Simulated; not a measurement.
**Li9S3N (Pm-3m):I_N, thermodynamic levels from a 104-atom cell**

Wanted: the transition levels of a substitutional impurity in Li9S3N (Pm-3m), from a cell of 104 host atoms with 1 N taken out and 1 I put in.

Main program and level: unnamed code; place-levels on PBEsol runs: charge-transition levels and formation energies with image-charge correction and potential alignment at the atomic sites.

## Step 1: The structure

The cell holds 104 atoms: 72 Li, 24 S, 7 N and 1 I. Cell: a = 10.909 Å, b = 10.909 Å, c = 10.909 Å, α = 90.0°, β = 90.0°, γ = 90.0°. It derives from Li9S3N (space group Pm-3m). Nearest the centre at fractional (0.500, 0.500, 0.500): I104 at 0.00 Å, Li3 at 2.05 Å, Li27 at 2.05 Å, Li19 at 2.05 Å, Li60 at 2.05 Å, Li93 at 2.05 Å, Li69 at 2.05 Å, Li44 at 2.05 Å.

The host's dielectric constants go in as inputs: 4.54 for the electrons alone, 11.18 with the ions, from a response run on this crystal (DFPT, PBEsol) at that run's own cell.

The cell's shortest repeat is 10.9 Å.

## Step 2: What was run first

Levels follow from differences of total energies between charge states, each relaxed by itself.

Each atom starts 0.05 Å or so off its site in a random direction: a symmetric start keeps its symmetry, and would miss off-centre moves and Jahn–Teller distortions. Forces are taken at one point at (¼, ¼, ¼). The cell holds 1 electron fewer than the neutral one, with a uniform background that keeps it neutral on the whole. The electron count is odd, so at least one spin is unpaired; this run locks the moment at 1 μB.

The sampling was tested on the host first: at the k-points planned (1x1x1 shifted 0.25 0.25 0.25) its energy lies 0.000 eV an atom from the dense-mesh value, under the bound of 0.02 eV set for this test; that bounds the host's error, not the defect's.

One of the inputs; charge, spin and start change from state to state.

File qp1_M1.relax/input.yaml:

```yaml
crystal:
  lattice:
    - [10.90945604, 0.0, 0.0]
    - [0.0, 10.90945604, 0.0]
    - [0.0, 0.0, 10.90945604]
  atoms:
    - { symbol: Li, position: [0.39151863, 0.10848137, 0.39151863] }
    - { symbol: Li, position: [0.10848137, 0.10848137, 0.10848137] }
    - { symbol: Li, position: [0.39151863, 0.39151863, 0.39151863] }
    - { symbol: Li, position: [0.10848137, 0.39151863, 0.10848137] }
    - { symbol: Li, position: [0.39151863, 0.10848137, 0.10848137] }
    - { symbol: Li, position: [0.39151863, 0.39151863, 0.10848137] }
    - { symbol: Li, position: [0.25, 0.25, 0.25] }
    - { symbol: Li, position: [0.10848137, 0.39151863, 0.39151863] }
    - { symbol: Li, position: [0.10848137, 0.10848137, 0.39151863] }
    - { symbol: S, position: [0.25, 0.25, 0.0] }
    - { symbol: S, position: [0.0, 0.25, 0.25] }
    - { symbol: S, position: [0.25, 0.0, 0.25] }
    - { symbol: "N", position: [0.0, 0.0, 0.0] }
    - { symbol: Li, position: [0.39151863, 0.10848137, 0.89151863] }
    - { symbol: Li, position: [0.10848137, 0.10848137, 0.60848137] }
    - { symbol: Li, position: [0.39151863, 0.39151863, 0.89151863] }
    - { symbol: Li, position: [0.10848137, 0.39151863, 0.60848137] }
    - { symbol: Li, position: [0.39151863, 0.10848137, 0.60848137] }
    - { symbol: Li, position: [0.39151863, 0.39151863, 0.60848137] }
    - { symbol: Li, position: [0.25, 0.25, 0.75] }
    - { symbol: Li, position: [0.10848137, 0.39151863, 0.89151863] }
    - { symbol: Li, position: [0.10848137, 0.10848137, 0.89151863] }
    - { symbol: S, position: [0.25, 0.25, 0.5] }
    - { symbol: S, position: [0.0, 0.25, 0.75] }
    - { symbol: S, position: [0.25, 0.0, 0.75] }
    - { symbol: "N", position: [0.0, 0.0, 0.5] }
    - { symbol: Li, position: [0.39151863, 0.60848137, 0.39151863] }
    - { symbol: Li, position: [0.10848137, 0.60848137, 0.10848137] }
    - { symbol: Li, position: [0.39151863, 0.89151863, 0.39151863] }
    - { symbol: Li, position: [0.10848137, 0.89151863, 0.10848137] }
    - { symbol: Li, position: [0.39151863, 0.60848137, 0.10848137] }
    - { symbol: Li, position: [0.39151863, 0.89151863, 0.10848137] }
    - { symbol: Li, position: [0.25, 0.75, 0.25] }
    - { symbol: Li, position: [0.10848137, 0.89151863, 0.39151863] }
    - { symbol: Li, position: [0.10848137, 0.60848137, 0.39151863] }
    - { symbol: S, position: [0.25, 0.75, 0.0] }
    - { symbol: S, position: [0.0, 0.75, 0.25] }
    - { symbol: S, position: [0.25, 0.5, 0.25] }
    - { symbol: "N", position: [0.0, 0.5, 0.0] }
    - { symbol: Li, position: [0.39151863, 0.60848137, 0.89151863] }
    - { symbol: Li, position: [0.10848137, 0.60848137, 0.60848137] }
    - { symbol: Li, position: [0.39151863, 0.89151863, 0.89151863] }
    - { symbol: Li, position: [0.10848137, 0.89151863, 0.60848137] }
    - { symbol: Li, position: [0.39151863, 0.60848137, 0.60848137] }
    - { symbol: Li, position: [0.39151863, 0.89151863, 0.60848137] }
    - { symbol: Li, position: [0.25, 0.75, 0.75] }
    - { symbol: Li, position: [0.10848137, 0.89151863, 0.89151863] }
    - { symbol: Li, position: [0.10848137, 0.60848137, 0.89151863] }
    - { symbol: S, position: [0.25, 0.75, 0.5] }
    - { symbol: S, position: [0.0, 0.75, 0.75] }
    - { symbol: S, position: [0.25, 0.5, 0.75] }
    - { symbol: "N", position: [0.0, 0.5, 0.5] }
    - { symbol: Li, position: [0.89151863, 0.10848137, 0.39151863] }
    - { symbol: Li, position: [0.60848137, 0.10848137, 0.10848137] }
    - { symbol: Li, position: [0.89151863, 0.39151863, 0.39151863] }
    - { symbol: Li, position: [0.60848137, 0.39151863, 0.10848137] }
    - { symbol: Li, position: [0.89151863, 0.10848137, 0.10848137] }
    - { symbol: Li, position: [0.89151863, 0.39151863, 0.10848137] }
    - { symbol: Li, position: [0.75, 0.25, 0.25] }
    - { symbol: Li, position: [0.60848137, 0.39151863, 0.39151863] }
    - { symbol: Li, position: [0.60848137, 0.10848137, 0.39151863] }
    - { symbol: S, position: [0.75, 0.25, 0.0] }
    - { symbol: S, position: [0.5, 0.25, 0.25] }
    - { symbol: S, position: [0.75, 0.0, 0.25] }
    - { symbol: "N", position: [0.5, 0.0, 0.0] }
    - { symbol: Li, position: [0.89151863, 0.10848137, 0.89151863] }
    - { symbol: Li, position: [0.60848137, 0.10848137, 0.60848137] }
    - { symbol: Li, position: [0.89151863, 0.39151863, 0.89151863] }
    - { symbol: Li, position: [0.60848137, 0.39151863, 0.60848137] }
    - { symbol: Li, position: [0.89151863, 0.10848137, 0.60848137] }
    - { symbol: Li, position: [0.89151863, 0.39151863, 0.60848137] }
    - { symbol: Li, position: [0.75, 0.25, 0.75] }
    - { symbol: Li, position: [0.60848137, 0.39151863, 0.89151863] }
    - { symbol: Li, position: [0.60848137, 0.10848137, 0.89151863] }
    - { symbol: S, position: [0.75, 0.25, 0.5] }
    - { symbol: S, position: [0.5, 0.25, 0.75] }
    - { symbol: S, position: [0.75, 0.0, 0.75] }
    - { symbol: "N", position: [0.5, 0.0, 0.5] }
    - { symbol: Li, position: [0.89151863, 0.60848137, 0.39151863] }
    - { symbol: Li, position: [0.60848137, 0.60848137, 0.10848137] }
    - { symbol: Li, position: [0.89151863, 0.89151863, 0.39151863] }
    - { symbol: Li, position: [0.60848137, 0.89151863, 0.10848137] }
    - { symbol: Li, position: [0.89151863, 0.60848137, 0.10848137] }
    - { symbol: Li, position: [0.89151863, 0.89151863, 0.10848137] }
    - { symbol: Li, position: [0.75, 0.75, 0.25] }
    - { symbol: Li, position: [0.60848137, 0.89151863, 0.39151863] }
    - { symbol: Li, position: [0.60848137, 0.60848137, 0.39151863] }
    - { symbol: S, position: [0.75, 0.75, 0.0] }
    - { symbol: S, position: [0.5, 0.75, 0.25] }
    - { symbol: S, position: [0.75, 0.5, 0.25] }
    - { symbol: "N", position: [0.5, 0.5, 0.0] }
    - { symbol: Li, position: [0.89151863, 0.60848137, 0.89151863] }
    - { symbol: Li, position: [0.60848137, 0.60848137, 0.60848137] }
    - { symbol: Li, position: [0.89151863, 0.89151863, 0.89151863] }
    - { symbol: Li, position: [0.60848137, 0.89151863, 0.60848137] }
    - { symbol: Li, position: [0.89151863, 0.60848137, 0.60848137] }
    - { symbol: Li, position: [0.89151863, 0.89151863, 0.60848137] }
    - { symbol: Li, position: [0.75, 0.75, 0.75] }
    - { symbol: Li, position: [0.60848137, 0.89151863, 0.89151863] }
    - { symbol: Li, position: [0.60848137, 0.60848137, 0.89151863] }
    - { symbol: S, position: [0.75, 0.75, 0.5] }
    - { symbol: S, position: [0.5, 0.75, 0.75] }
    - { symbol: S, position: [0.75, 0.5, 0.75] }
    - { symbol: I, position: [0.5, 0.5, 0.5] }
  host:
    repeats: [2, 2, 2]
    atoms:
      - { symbol: Li, position: [0.78303726, 0.21696274, 0.78303726] }
      - { symbol: Li, position: [0.21696274, 0.21696274, 0.21696274] }
      # ... 11 more atoms of the perfect host
total_charge: 1
basis:
  ecutwfc: 420
  xc_grid: 2
hamiltonian:
  xc: pbesol
kpoints:
  mp_grid: { grid: [1, 1, 1], shift: [0.25, 0.25, 0.25] }
magnetization:
  spin_polarized: true
  initial_magnetization: 1
  spin_locking: { lock_magnetization: hard }
scf:
  occupations: { method: fixed }
  max_iter: 100
output:
  forces: true
  charged_corrections:
    epsilon: 4.54
    static_epsilon: 11.18
    defect_position: [0.5, 0.5, 0.5]
relax:
  f_tol: 0.02
  max_steps: 80
  random_displacement: { amplitude: 0.05, seed: 9116 }
checkpoint:
  write: "../qp1_M1.relax.run"
  compress: false
  write_wavefunctions: true
  write_every: 100000
```

Run with:

```bash
dft run input.yaml --threads 4 --pin off --max-ram 7536MiB --backend cpu --events-out ev --progress --plain --runs-dir out
```

Defect states can disperse in a cell of this size, so the energy is taken again at a 2×2×2 shifted mesh, on the relaxed structure.

The run of this state that the levels use, under PBEsol:

File qp1_M1.point/input.yaml:

```yaml
crystal:
  checkpoint: "../qp1_M1.relax.run"
  host: checkpoint
total_charge: 1
basis:
  ecutwfc: 420
  xc_grid: 2
hamiltonian:
  xc: pbesol
kpoints:
  mp_grid: { grid: [2, 2, 2], shift: [0.5, 0.5, 0.5] }
magnetization:
  spin_polarized: true
  initial_magnetization: 1
  spin_locking: { lock_magnetization: hard }
scf:
  occupations: { method: fermi_dirac, width: 0.01 }
  max_iter: 100
output:
  forces: true
  eigenvalues: true
  charged_corrections:
    epsilon: 4.54
    static_epsilon: 11.18
    defect_position: [0.5, 0.5, 0.5]
  eigenstates: { localisation: true }
  populations: true
  efg: {}
checkpoint:
  read: "../qp1_M1.relax.run"
  write: "../qp1_M1.point.run"
  compress: false
  write_wavefunctions: false
  write_every: 100000
```

Relaxations under PBEsol at one point at (¼, ¼, ¼); times on 4 threads of Intel Xeon Platinum 8223CL at 3.00GHz (Skylake/Cascade Lake), shared host:

```csv
charge,moment (μB),occupations,outcome,steps,largest displacement against the far atoms (Å),time
0,0,fixed,converged,7,0.51,2.1 min
+1,1,fixed,converged,8,0.51,3.8 min
+2,0,fixed,converged,6,0.51,78 s
0,2,fixed,converged,5,0.49,2.5 min
```

Single points under PBEsol at a 2×2×2 shifted mesh; times on 4 threads of Intel Xeon Platinum 8223CL at 3.00GHz (Skylake/Cascade Lake), shared host:

```csv
charge,moment (μB),occupations,outcome,time
0,0,fermi-dirac,converged,98 s
+1,1,fermi-dirac,converged,3.6 min
+2,0,fermi-dirac,converged,97 s
0,2,fermi-dirac,converged,4.1 min
```

Distances (Å) from I104 to the nearest atoms after relaxation with PBEsol:

```csv
charge,moment (μB),1.,2.,3.,4.,5.,6.
0,0,Li 2.54,Li 2.54,Li 2.54,Li 2.54,Li 2.55,Li 2.55
0,2,Li 2.53,Li 2.53,Li 2.53,Li 2.53,Li 2.53,Li 2.54
+1,1,Li 2.55,Li 2.55,Li 2.55,Li 2.55,Li 2.55,Li 2.55
+2,0,Li 2.56,Li 2.56,Li 2.56,Li 2.56,Li 2.56,Li 2.56
```

## Step 3: place-levels, PBEsol

A charged cell interacts with its images and the background, and its potential has another zero than the host's. place-levels removes the first by a point-charge model, screened by the static dielectric constant since the ions have relaxed around the charge, and the second by comparing potentials at atoms far from the defect.

The host is a run of the defect-free crystal in the same cutoffs, grids and k-points, so that basis and sampling errors cancel in part in the differences. Its band edges come from a run of the primitive cell that searches the zone for them. Chemical potentials are energies per atom of N (N2 molecule) and I (solid I2 (Cmce)), run with the same functional and cutoff.

File levels.point.yaml:

```yaml
host:
  run: host.point.run
  levels_from: { run: edges.point.run }
states: [q0.point.run, qp1_M1.point.run, qp2.point.run, q0_M2.point.run]
geometry_from:
  q0.point.run: q0.relax.run
  qp1_M1.point.run: qp1_M1.relax.run
  qp2.point.run: qp2.relax.run
  q0_M2.point.run: q0_M2.relax.run
  host.point.run: host.relax.run
chemical_potentials:
  "N":
    energy: -378.471758
    dataset: "<sha256 of the dataset>"
  I:
    energy: -7432.288513
    dataset: <sha256 of the dataset>
epsilon: 4.54
static_epsilon: 11.18
vertical:
  - { from: qp1_M1.point.run, to: qp1_M1.point_neutral.run }
  - { from: qp2.point.run, to: qp2.point_neutral.run }
```

Run with:

```bash
dft place-levels levels.point.yaml -- --threads 4 --pin off --max-ram 7536MiB
```

Numbers of over 12 decimals in the logs are rounded to 6 here.

The log of the run:

```text
[... repeated set-up lines and file paths are left out, and long positions are rounded to six places ...]
(+2/+1) 2.368 eV above the valence edge, in the conduction band
(+1/0) 2.445 eV above the valence edge (+2.632 eV without the band-filling correction), in the conduction band
formation energy of charge +2: -1.159 eV with the Fermi level at the valence edge
formation energy of charge +1: +1.209 eV with the Fermi level at the valence edge
formation energy of charge 0: +3.654 eV with the Fermi level at the valence edge
vertical +1 to 0: no energy, since no alignment is typed
  the change from vertical[0].from (qp1_M1.point.run) to vertical[0].to (qp1_M1.point_neutral.run): by its potential at epsilon 4.54 it stands at 0.500 0.500 0.501, with an rms radius of about 6.7 Å (3.7 3.6 4.2 Å across the planes of the cell's vectors); [...]
vertical +2 to 0: no energy, since no alignment is typed
  the change from vertical[1].from (qp2.point.run) to vertical[1].to (qp2.point_neutral.run): by its potential at epsilon 4.54 it stands at 0.500 0.500 0.500, with an rms radius of about 6.2 Å (3.6 3.6 3.6 Å across the planes of the cell's vectors); [...]
  edges by pbesol of host.levels_from (edges.point.run), its mesh sampled to repeats of 27.27 Å (the valence edge +0.075 eV and the conduction edge -0.572 eV from those of the host's own run), gap 2.365 eV; the host is sampled to repeats of 30.86 Å
  the defect's cells are sampled to repeats of 30.86 Å, like sampling
  charge +2: -46054.3776 eV with its correction of +1.242 eV, at epsilon 11.18, aligned at sites: +0.2860 eV, mean over 51 atomic sites at or beyond 5.45 Å from the defect at [0.5000, 0.5000, 0.5000], with +0.000000 for the charge's moments and without [...]
  charge +1: -46048.3245 eV with its correction of +0.485 eV, at epsilon 11.18, aligned at sites: +0.3173 eV, mean over 51 atomic sites at or beyond 5.45 Å from the defect at [0.5000, 0.5000, 0.5000], with +0.000000 for the charge's moments and without [...]
  charge 0: +0.000 eV for its dipole among its images, +0.000 omitted
  charge 0: states[0] (q0.point.run) stands 0.033 eV higher, with a moment of 0.00 μB against 2.00
  of states[2] (qp2.point.run): it parts from the run at its places by a charge that spreads by about 3.6 Å along one vector (1.9 Å or more is wide), by its potential at epsilon 4.54, taken for that of held ions (one typed too small widens it), where the cell [...]
  of states[1] (qp1_M1.point.run): it parts from the run at its places by a charge that spreads by about 4.2 Å along one vector (1.9 Å or more is wide), by its potential at epsilon 4.54, taken for that of held ions (one typed too small widens it), where the [...]
  of states[3] (q0_M2.point.run): a band-filling correction moves a carrier to the host's band edge, which changes its energy by -0.187 eV; its displacements don't fall off away from the defect: farther atoms stand 0.049 Å off the host's places. [...]
  of states[0] (q0.point.run): its alignment with the host at atomic sites is doubtful: the mean over the far sites moves by +0.0562 eV from their farther parts to their nearer, more than 0.05 eV. [...]
  of vertical[0].from (qp1_M1.point.run): its displacements don't fall off away from the defect: farther atoms stand 0.049 Å off the host's places. [...]
  vertical[0].to (qp1_M1.point_neutral.run): levels filled in part (TS 0.014 eV): its energy is of no whole electron's
  of vertical[0].to (qp1_M1.point_neutral.run): its displacements don't fall off away from the defect: farther atoms stand 0.049 Å off the host's places. [...]
  of vertical[1].from (qp2.point.run): its displacements don't fall off away from the defect: farther atoms stand 0.047 Å off the host's places. [...]
  vertical[1].to (qp2.point_neutral.run): levels filled in part (TS 0.038 eV): its energy is of no whole electron's
  of vertical[1].to (qp2.point_neutral.run): its displacements don't fall off away from the defect: farther atoms stand 0.047 Å off the host's places. [...]
```

Elapsed: 0.68 s, on 4 threads of Intel Xeon Platinum 8223CL at 3.00GHz (Skylake/Cascade Lake), shared host.

Under PBEsol the gap is 2.37 eV, (+2/+1) 2.37, (+1/0) 2.45 (outside the gap) (with band filling) eV.

Levels between the charges placed, in eV above the valence top:

```csv
,gap (eV),(+2/+1),(+1/0)
PBEsol,2.37,2.37,2.45
```

Corrections by state:

```csv
charge,moment (μB),image terms and alignment (eV),band filling (eV),ε used,"over the lowest of its charge, as the program ranks them, band filling apart (eV)"
+2,0.0,1.242,-,11.18,0.000
+1,1.0,0.485,-,11.18,0.000
0,2.0,0.000,-0.187,-,0.000
0,0.0,0.000,-,-,0.033
```

The charged structures listed were also run neutral, and place-levels reads from each pair, by the potential or the spins, how wide the charge is by which they differ; that can be the carrier of either run.

```csv
charge,rms radius (Å),spread where it is widest against the cell (Å),wide from (Å),reading
+2,6.2,3.60,1.89,wide
+1,6.7,4.19,1.89,wide
```

The neutral runs of these pairs need not share the spin of the lowest neutral state, and very wide values only mean spread over the cell.

From the program's caveats on the states, each cut to its opening words:

- charge +2: it parts from the run at its places by a charge that spreads by about 3.6 Å along one vector (1.9 Å or more is wide), by its potential at epsilon 4.54, taken [...]
- charge +2: its alignment with the host at atomic sites is doubtful: the mean over the far sites moves by +0.0925 eV from their farther parts to their nearer, more than [...]
- charge +2: its displacements don't fall off away from the defect: farther atoms stand 0.047 Å off the host's places
- charge +1 (1 μB): it parts from the run at its places by a charge that spreads by about 4.2 Å along one vector (1.9 Å or more is wide), by its potential at epsilon 4.54, taken [...]
- charge +1 (1 μB): its alignment with the host at atomic sites is doubtful: the mean over the far sites moves by +0.0808 eV from their farther parts to their nearer, more than [...]
- charge +1 (1 μB), 0 (2 μB): its displacements don't fall off away from the defect: farther atoms stand 0.049 Å off the host's places
- charge 0 (2 μB): a band-filling correction moves a carrier to the host's band edge, which changes its energy by -0.187 eV
- charge 0: its alignment with the host at atomic sites is doubtful: the mean over the far sites moves by +0.0562 eV from their farther parts to their nearer, more than [...]
- charge 0: its displacements don't fall off away from the defect: farther atoms stand 0.053 Å off the host's places

Formation energies (eV), elemental references (Δμ(N) = 0.00 eV, Δμ(I) = 0.00 eV):

```csv
charge,Fermi level at the valence top,at the conduction bottom
+2,-1.16,3.57
+1,1.21,3.57
0,3.65,3.65
```

[end of part 1 of 2]

[Logs are printed without paths, hosts, clocks, repeated set-up lines and the standing remarks that a program may print on its own settings, such as how far it seeks lower states.]

[Hosts, paths, dates, database ids (printed as entryN), source tags and the programs' standing remarks are cut or masked in the printed files.]

[Where a table of states has a column of steps, it counts the stored structures, which are thinned; the runs took as many ionic steps or more.]

[A defect's name tells the site on which it was built; relaxed atoms can leave that site.]

[For some hosts the program warned that the k-mesh of the response run may be too coarse for force constants and the static dielectric constant; such warnings are not shown here.]
